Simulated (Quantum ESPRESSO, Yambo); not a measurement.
Planning a run of Yambo 5.3.0 on CsI (Pm-3m). The input:

```
optics
bss
bse
em1s
dipoles
rim_cut
RandQpts= 1000000
RandGvec= 1 RL
Chimod= "HARTREE"
BSKmod= "SEX"
BSEmod= "resonant"
BSSmod= "d"
BSENGexx= 30 Ry
BSENGBlk= 6 Ry
% BSEQptR
 1 | 1 |
%
% BSEBands
 15 | 24 |
%
% BEnRange
 0 | 9 | eV
%
% BDmRange
 0.1 | 0.1 | eV
%
BEnSteps= 181
% BLongDir
 1 | 0 | 0 |
%
% BndsRnXs
 1 | 82 |
%
NGsBlkXs= 6 Ry
% LongDrXs
 1 | 1 | 1 |
%
KfnQPdb= "E < ./gw1/ndb.QP"
WRbsWF
```

```sh
OMP_NUM_THREADS=1 mpirun -n 4 yambo -F bse4.in -J bse4,bse3_W -C bse4 > bse4.log
```

The stored states that it reads are on a 4×4×4 mesh. Symmetry: Pm-3m, No. 221, cubic system. Conventional cell: a = 4.567 Å, b = 4.567 Å, c = 4.567 Å, α = 90.00°, β = 90.00°, γ = 90.00°. Nearest to Cs lie 8 I at 3.95 Å. Nearest to I lie 8 Cs at 3.95 Å. Farther neighbours and most contacts between anions are not listed.

Q: How long will it take on 4 MPI ranks of Arm Neoverse V1, shared host, and how much memory?

It took 29 s; on shared hardware allow 14 s to 58 s. Peak host memory was 1.2 GiB.

The kernel grows as the square of the matrix size, and full diagonalisation as its cube.

[Paths, hosts, dates, memory and timing lines, banners, echoed tables and standing remarks are left out of the program output.]

[Logs are printed without paths, hosts, clocks, repeated set-up lines and the standing remarks that a program may print on its own settings, such as how far it seeks lower states.]

[Runs of the session that timed out or met a known fault of the program may be left out.]

[Hosts, paths, dates, database ids (printed as entryN), source tags and the programs' standing remarks are cut or masked in the printed files.]

[This study's Quantum ESPRESSO runs used version 7.5.]
